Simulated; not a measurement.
## I-4 (COD entry) Al2CdS4, size series (56 atoms): a reference run and its variants

The cell holds 56 atoms: 16 Al, 8 Cd and 32 S. Its edges and angles: a = 11.128 Å, b = 11.128 Å, c = 10.320 Å, α = 90.0°, β = 90.0°, γ = 90.0°. It derives from Al2CdS4 (I-4, COD entry), repeated 2×2×1. I-4 (COD entry) Al2CdS4 (cell 5.564, 5.564, 10.32, 90, 90, 90), 2 x 2 x 1 conventional cells; every coordinate displaced by a Gaussian of 0.08 Å.

Geometry: as built.

Reference run: Kohn-Sham DFT, PBE, PAW (set soft_2), plane waves, cutoff 420 eV, Γ point, fermi-dirac smearing of 0.05 eV.

| Property | Result |
| --- | --- |
| r.m.s. force component | 1.165 eV/Å |
| pressure | 0.8869 GPa |
| gap (highest filled to lowest empty level) | 2.131 eV |
| SCF cycles | 7 |
| time | 8.8 s on 4 threads of Arm Neoverse V2, shared host |

Variants, in no order:
A. dispersion D3(BJ)
B. support functions low
C. cutoff 250 eV
D. own harder PAW set (900 eV)
E. functional r2SCAN (500 eV)

**Question.** Rank the variants by how far their forces lie from the reference's, least first.

B, D, A, C, E.

| variant | Δ force, r.m.s. (meV/Å) | share of r.m.s. force (%) |
| --- | --- | --- |
| B. support functions low | 0.267 | 0.0229 |
| D. own harder PAW set (900 eV) | 2.56 | 0.220 |
| A. dispersion D3(BJ) | 5.67 | 0.487 |
| C. cutoff 250 eV | 19.4 | 1.67 |
| E. functional r2SCAN (500 eV) | 82.5 | 7.08 |

[Hosts, paths, dates, database ids (printed as entryN), source tags and the programs' standing remarks are cut or masked in the printed files.]
